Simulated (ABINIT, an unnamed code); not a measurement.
**SnAs (Fm-3m): phonons and their coupling to the electrons**

Aim: phonons of metallic SnAs (Fm-3m) and how strongly they couple to the electrons.

Method: DFT PBE, scalar-relativistic, plane waves, PseudoDojo norm-conserving pseudopotentials, in ABINIT 10.8.3.

The database entry behind the starting cell differs from later determinations by our own check (an axis about 0.7 % short against later determinations), so it need not match the best structure at ambient conditions.

**1. Starting point**

Symmetry: Fm-3m, No. 225, cubic system. The conventional cell has a = 5.681 Å, b = 5.681 Å, c = 5.681 Å, α = 90.00°, β = 90.00°, γ = 90.00°. Nearest to Sn lie 6 As at 2.84 Å. As has 6 Sn at 2.84 Å nearest. Farther neighbours are not listed.

Structure file:

```cif
data_structure
_symmetry_space_group_name_H-M 'Fm-3m'
_symmetry_Int_Tables_number 225
_cell_length_a 5.6810
_cell_length_b 5.6810
_cell_length_c 5.6810
_cell_angle_alpha 90.000
_cell_angle_beta 90.000
_cell_angle_gamma 90.000
_cell_volume 183.35
loop_
_atom_site_label
_atom_site_type_symbol
_atom_site_symmetry_multiplicity
_atom_site_Wyckoff_symbol
_atom_site_fract_x
_atom_site_fract_y
_atom_site_fract_z
_atom_site_occupancy
Sn1 Sn 4 a 0.00000 0.00000 0.00000 1
As1 As 4 b 0.50000 0.00000 0.00000 1
```

**2. A first look**

A first run with smearing and empty bands tells whether the crystal has a gap, which decides between fixed occupations and smearing later on.

probe.abi reads:

```
# ground state
tolvrs 1.0d-08
prtden 1
prtwf 1

# basis, mesh and filling
ecut 38.0
ngkpt 6 6 6
nshiftk 1
shiftk 0.0 0.0 0.0
istwfk *1
occopt 7
tsmear 0.005
nband 22
nstep 100
diemac 9.0
prtebands 0
prtgsr 0

# cell and atoms
acell 3*1.0 Angstrom
rprim 
    0.0 2.8405 2.8405
    2.8405 0.0 2.8405
    2.8405 2.8405 0.0
ntypat 2
znucl 50 33
natom 2
typat 1 2
xred 
    0.0 0.0 0.0
    0.5 0.5 0.5
pp_dirpath "./pseudo"
pseudos "Sn.upf, As.upf"
```

Run with:

```sh
OMP_NUM_THREADS=1 mpirun -n 16 abinit probe.abi > probe.log
```

Numbers of over 12 decimals in the logs are rounded to 6 here.

probe.abo, the main output file:

```text
[banners, grids, parts of the stress and lines that vanish by symmetry left out]
- input  file    -> probe.abi
- output file    -> probe.abo
- root for input  files -> probei
[...]
Symmetries : space group Fm -3 m (#225); Bravais cF (face-center cubic)
[...]
mpw =        3486          nfft =       91125          nkpt =          16
[...]
== DATASET  1 ==================================================================
[...]
cutoff_energies: {ecut:  38.0, pawecutdg:  -1.0, }
[...]
ETOT  1  -184.25630809021    -1.843E+02 9.902E-01 2.193E+01
 ETOT  2  -184.87164919706    -6.153E-01 9.846E-03 2.262E+01
 ETOT  3  -184.87486811004    -3.219E-03 9.911E-03 3.398E+00
 ETOT  4  -184.87538245882    -5.143E-04 8.724E-03 6.948E-02
 ETOT  5  -184.87538822793    -5.769E-06 2.087E-03 1.080E-02
 ETOT  6  -184.87538972054    -1.493E-06 1.191E-03 3.176E-04
 ETOT  7  -184.87538975259    -3.205E-08 4.833E-04 4.321E-05
 ETOT  8  -184.87538975845    -5.860E-09 3.200E-04 1.199E-08
 ETOT  9  -184.87538975845    -5.940E-12 3.667E-04 1.129E-10
 At SCF step    9       vres2   =  1.13E-10 < tolvrs=  1.00E-08 =>converged.
[...]
sigma(1 1)= -1.31573849E-04  sigma(3 2)=  0.00000000E+00
  sigma(2 2)= -1.31573849E-04  sigma(3 1)=  0.00000000E+00
  sigma(3 3)= -1.31573849E-04  sigma(2 1)=  0.00000000E+00
[...]
convergence: {deltae: -5.940E-12, res2:  1.129E-10, residm:  3.667E-04, diffor: null, }
etotal    :  -1.84875390E+02
[...]
sigma(1 1)= -1.31573849E-04  sigma(3 2)=  0.00000000E+00
  sigma(2 2)= -1.31573849E-04  sigma(3 1)=  0.00000000E+00
  sigma(3 3)= -1.31573849E-04  sigma(2 1)=  0.00000000E+00
[...]
- sigma(1 1)= -3.87103629E+00  sigma(3 2)=  0.00000000E+00
- sigma(2 2)= -3.87103629E+00  sigma(3 1)=  0.00000000E+00
- sigma(3 3)= -3.87103629E+00  sigma(2 1)=  0.00000000E+00
[...]
fcart     -0.0000000000E+00 -0.0000000000E+00 -0.0000000000E+00
           strten     -1.3157384923E-04 -1.3157384923E-04 -1.3157384923E-04
================================================================================

[key lines of the parts left out:]
pressure_GPa:   3.8710E+00
```

It took 5.2 s on 16 MPI ranks of Arm Neoverse V2, shared host.

Read from the output:

```
volume per atom   : 22.92 Å³
pressure          : 3.871 GPa
gap on the k-mesh : 0 eV
```

No gap opens on this mesh, so smearing is kept; the printed pressure holds the stress of the finite basis too.

**3. Relaxation**

The harmonic expansion needs vanishing forces, and a free crystal bears no stress, so cell and atoms are brought to rest. Stress is more sensitive to the basis than forces are: the last 3 Ha under the cutoff are smoothed with ecutsm, and the cutoff is raised above that of the later runs.

relax.abi reads:

```
# relaxation
ionmov 2
optcell 2
dilatmx 1.08
ntime 40
tolmxf 1.0d-05
tolvrs 1.0d-14
prtwf 0
prtden 0
chksymtnons 0

# basis, mesh and filling
ecut 47.0
ecutsm 3.0
ngkpt 8 8 8
nshiftk 1
shiftk 0.0 0.0 0.0
istwfk *1
occopt 7
tsmear 0.01
nband 22
nstep 100
diemac 1000000.0
prtebands 0
prtgsr 0

# cell and atoms
acell 3*1.0 Angstrom
rprim 
    0.0 2.8405 2.8405
    2.8405 0.0 2.8405
    2.8405 2.8405 0.0
ntypat 2
znucl 50 33
natom 2
typat 1 2
xred 
    0.0 0.0 0.0
    0.5 0.5 0.5
pp_dirpath "./pseudo"
pseudos "Sn.upf, As.upf"
```

Run with:

```sh
OMP_NUM_THREADS=1 mpirun -n 16 abinit relax.abi > relax.log
```

relax.abo, the main output file:

```text
[banners, grids, parts of the stress and lines that vanish by symmetry left out]
- input  file    -> relax.abi
- output file    -> relax.abo
- root for input  files -> relaxi
[...]
Symmetries : space group Fm -3 m (#225); Bravais cF (face-center cubic)
[...]
mpw =        6022          nfft =      157464          nkpt =          29
[...]
== DATASET  1 ==================================================================
[...]
-    --> not optimal distribution: autoparal keyword recommended in input file <--
[...]
cutoff_energies: {ecut:  47.0, pawecutdg:  -1.0, }
[...]
ETOT  1  -184.19912084336    -1.842E+02 1.225E+00 4.639E+01
 ETOT  2  -184.87331072345    -6.742E-01 1.955E-02 3.315E+01
 ETOT  3  -184.87621394455    -2.903E-03 6.880E-03 3.894E+00
 ETOT  4  -184.87654648921    -3.325E-04 3.886E-03 6.549E-02
 ETOT  5  -184.87654890485    -2.416E-06 8.103E-04 6.443E-03
[...]
At SCF step   12       vres2   =  1.27E-15 < tolvrs=  1.00E-14 =>converged.
[...]
sigma(1 1)= -1.71566578E-04  sigma(3 2)=  0.00000000E+00
  sigma(2 2)= -1.71566578E-04  sigma(3 1)=  0.00000000E+00
  sigma(3 3)= -1.71566578E-04  sigma(2 1)=  0.00000000E+00
[...]
convergence: {deltae: -8.811E-12, res2:  1.273E-15, residm:  2.001E-04, diffor: null, }
etotal    :  -1.84876549E+02
[...]
ETOT  1  -184.87099849527    -1.849E+02 8.152E-05 1.022E+02
[...]
At SCF step   11       vres2   =  1.57E-15 < tolvrs=  1.00E-14 =>converged.
[...]
sigma(1 1)= -1.28416585E-04  sigma(3 2)=  0.00000000E+00
  sigma(2 2)= -1.28416585E-04  sigma(3 1)=  0.00000000E+00
  sigma(3 3)= -1.28416585E-04  sigma(2 1)=  0.00000000E+00
[...]
convergence: {deltae: -7.987E-12, res2:  1.570E-15, residm:  1.663E-05, diffor: null, }
etotal    :  -1.84877268E+02
[...]
ETOT  1  -184.81216500958    -1.848E+02 1.871E-04 1.054E+03
[...]
At SCF step   12       vres2   =  3.44E-15 < tolvrs=  1.00E-14 =>converged.
[...]
sigma(1 1)= -1.05633515E-05  sigma(3 2)=  0.00000000E+00
  sigma(2 2)= -1.05633515E-05  sigma(3 1)=  0.00000000E+00
  sigma(3 3)= -1.05633515E-05  sigma(2 1)=  0.00000000E+00
[...]
convergence: {deltae: -7.390E-13, res2:  3.444E-15, residm:  1.546E-07, diffor: null, }
etotal    :  -1.84878308E+02
[...]
ETOT  1  -184.87773535251    -1.849E+02 2.947E-06 9.076E+00
[...]
At SCF step   11       vres2   =  2.15E-16 < tolvrs=  1.00E-14 =>converged.
[...]
sigma(1 1)= -7.95596578E-07  sigma(3 2)=  0.00000000E+00
  sigma(2 2)= -7.95596578E-07  sigma(3 1)=  0.00000000E+00
  sigma(3 3)= -7.95596578E-07  sigma(2 1)=  0.00000000E+00
[...]
convergence: {deltae: -1.125E-11, res2:  2.152E-16, residm:  4.186E-08, diffor: null, }
etotal    :  -1.84878316E+02
[...]
ETOT  1  -184.87831225192    -1.849E+02 8.970E-08 6.053E-02
[...]
ETOT  9  -184.87831612957     4.349E-12 1.164E-09 5.369E-14
 ETOT 10  -184.87831612956     1.111E-11 4.934E-10 1.815E-16
 At SCF step   10       vres2   =  1.81E-16 < tolvrs=  1.00E-14 =>converged.
[...]
sigma(1 1)= -5.88338652E-09  sigma(3 2)=  0.00000000E+00
  sigma(2 2)= -5.88338652E-09  sigma(3 1)=  0.00000000E+00
  sigma(3 3)= -5.88338652E-09  sigma(2 1)=  0.00000000E+00
[...]
convergence: {deltae:  1.111E-11, res2:  1.815E-16, residm:  4.934E-10, diffor: null, }
etotal    :  -1.84878316E+02
[...]
At Broyd/MD step   5, gradients are converged :
[...]
sigma(1 1)= -5.88338652E-09  sigma(3 2)=  0.00000000E+00
  sigma(2 2)= -5.88338652E-09  sigma(3 1)=  0.00000000E+00
  sigma(3 3)= -5.88338652E-09  sigma(2 1)=  0.00000000E+00
[...]
- sigma(1 1)= -1.73095207E-04  sigma(3 2)=  0.00000000E+00
- sigma(2 2)= -1.73095207E-04  sigma(3 1)=  0.00000000E+00
- sigma(3 3)= -1.73095208E-04  sigma(2 1)=  0.00000000E+00
[...]
fcart     -0.0000000000E+00 -0.0000000000E+00 -0.0000000000E+00
           strten     -5.8833865176E-09 -5.8833865176E-09 -5.8833865245E-09
================================================================================

[key lines of the parts left out:]
pressure_GPa:   1.7310E-04
Total energy (etotal) [Ha]= -1.84878316129558E+02
```

Elapsed: 61 s, on 16 MPI ranks.

The steps of the relaxation:

| step | energy less that of the first step (eV) | largest force (eV/Å) | volume (Å³) |
| --- | --- | --- | --- |
| 1 | 0.0000 | 0.0000 | 45.84 |
| 2 | -0.0196 | 0.0000 | 46.55 |
| 3 | -0.0478 | 0.0000 | 48.85 |
| 4 | -0.0481 | 0.0000 | 49.07 |
| 5 | -0.0481 | 0.0000 | 49.09 |

| conventional cell, symmetrised | before | after | change |
| --- | --- | --- | --- |
| a (Å) | 5.681 | 5.812 | +2.3 % |
| b (Å) | 5.681 | 5.812 | +2.3 % |
| c (Å) | 5.681 | 5.812 | +2.3 % |
| volume (Å³/atom) | 22.92 | 24.55 | +7.1 % |

Final coordinates:

```cif
data_structure
_symmetry_space_group_name_H-M 'P 1'
_symmetry_Int_Tables_number 1
_cell_length_a 4.1100
_cell_length_b 4.1100
_cell_length_c 4.1100
_cell_angle_alpha 60.000
_cell_angle_beta 60.000
_cell_angle_gamma 60.000
_cell_volume 49.09
loop_
_atom_site_label
_atom_site_type_symbol
_atom_site_fract_x
_atom_site_fract_y
_atom_site_fract_z
_atom_site_occupancy
Sn1 Sn 0.00000 0.00000 0.00000 1
As2 As 0.50000 0.50000 0.50000 1
```

Read from the output:

| Quantity | Value |
| --- | --- |
| volume per atom | 24.55 Å³ |
| pressure | 1.73e-4 GPa |

The volume changes by +7.1 % in this run and stands +7.1 % from the first cell.

**4. Self-consistent run for the response**

First-order wavefunctions inherit every error of the ground state, hence the very tight tolvrs. Smearing stays on, as the first look found no gap above 0.3 eV.

gs.abi reads:

```
# ground state
tolvrs 1.0d-16
prtden 1
prtwf 1

# basis, mesh and filling
ecut 38.0
ngkpt 8 8 8
nshiftk 1
shiftk 0.0 0.0 0.0
istwfk *1
occopt 7
tsmear 0.01
nband 22
nstep 100
diemac 1000000.0
prtebands 0
prtgsr 0

# cell and atoms
acell 3*1.0 Angstrom
rprim 
    0.0 2.906180371 2.906180371
    2.906180371 0.0 2.906180371
    2.906180371 2.906180371 0.0
ntypat 2
znucl 50 33
natom 2
typat 1 2
xred 
    0.0 0.0 0.0
    0.5 0.5 0.5
pp_dirpath "./pseudo"
pseudos "Sn.upf, As.upf"
```

Run with:

```sh
OMP_NUM_THREADS=1 mpirun -n 16 abinit gs.abi > gs.log
```

gs.abo, the main output file:

```text
[banners, grids, parts of the stress and lines that vanish by symmetry left out]
- input  file    -> gs.abi
- output file    -> gs.abo
- root for input  files -> gsi
[...]
Symmetries : space group Fm -3 m (#225); Bravais cF (face-center cubic)
[...]
mpw =        3727          nfft =       91125          nkpt =          29
[...]
== DATASET  1 ==================================================================
[...]
-    --> not optimal distribution: autoparal keyword recommended in input file <--
[...]
cutoff_energies: {ecut:  38.0, pawecutdg:  -1.0, }
[...]
ETOT  1  -184.08599355569    -1.841E+02 1.046E+00 1.983E+01
 ETOT  2  -184.87407850420    -7.881E-01 2.895E-02 2.337E+01
 ETOT  3  -184.87732050326    -3.242E-03 1.803E-02 4.060E+00
 ETOT  4  -184.87793884719    -6.183E-04 4.260E-03 7.937E-02
 ETOT  5  -184.87794473436    -5.887E-06 2.332E-03 7.219E-03
[...]
ETOT 12  -184.87794577884     7.077E-12 2.013E-04 1.840E-15
 ETOT 13  -184.87794577884     2.103E-12 1.792E-04 6.981E-18
 At SCF step   13       vres2   =  6.98E-18 < tolvrs=  1.00E-16 =>converged.
[...]
sigma(1 1)=  2.61648410E-05  sigma(3 2)=  0.00000000E+00
  sigma(2 2)=  2.61648410E-05  sigma(3 1)=  0.00000000E+00
  sigma(3 3)=  2.61648410E-05  sigma(2 1)=  0.00000000E+00
[...]
convergence: {deltae:  2.103E-12, res2:  6.981E-18, residm:  1.792E-04, diffor: null, }
etotal    :  -1.84877946E+02
[...]
sigma(1 1)=  2.61648410E-05  sigma(3 2)=  0.00000000E+00
  sigma(2 2)=  2.61648410E-05  sigma(3 1)=  0.00000000E+00
  sigma(3 3)=  2.61648410E-05  sigma(2 1)=  0.00000000E+00
[...]
- sigma(1 1)=  7.69796199E-01  sigma(3 2)=  0.00000000E+00
- sigma(2 2)=  7.69796199E-01  sigma(3 1)=  0.00000000E+00
- sigma(3 3)=  7.69796199E-01  sigma(2 1)=  0.00000000E+00
[...]
fcart     -0.0000000000E+00 -0.0000000000E+00 -0.0000000000E+00
           strten      2.6164840992E-05  2.6164840992E-05  2.6164840992E-05
================================================================================

[key lines of the parts left out:]
pressure_GPa:  -7.6980E-01
```

The job ended after 11 s (16 MPI ranks; 2.8 min of CPU time).

Read from the output:

```yaml
pressure: -0.7698 GPa
```

The cell stands at -0.77 GPa: the relaxation ran with a smoothed and higher cutoff, and the difference is a stress of the finite basis.

(Continued in part 2 of 6.)

[Host names and launcher messages were left out of these logs when they were recorded.]

[Logs are printed without paths, hosts, clocks, repeated set-up lines and the standing remarks that a program may print on its own settings, such as how far it seeks lower states.]

[Hosts, paths, dates, database ids (printed as entryN), source tags and the programs' standing remarks are cut or masked in the printed files.]
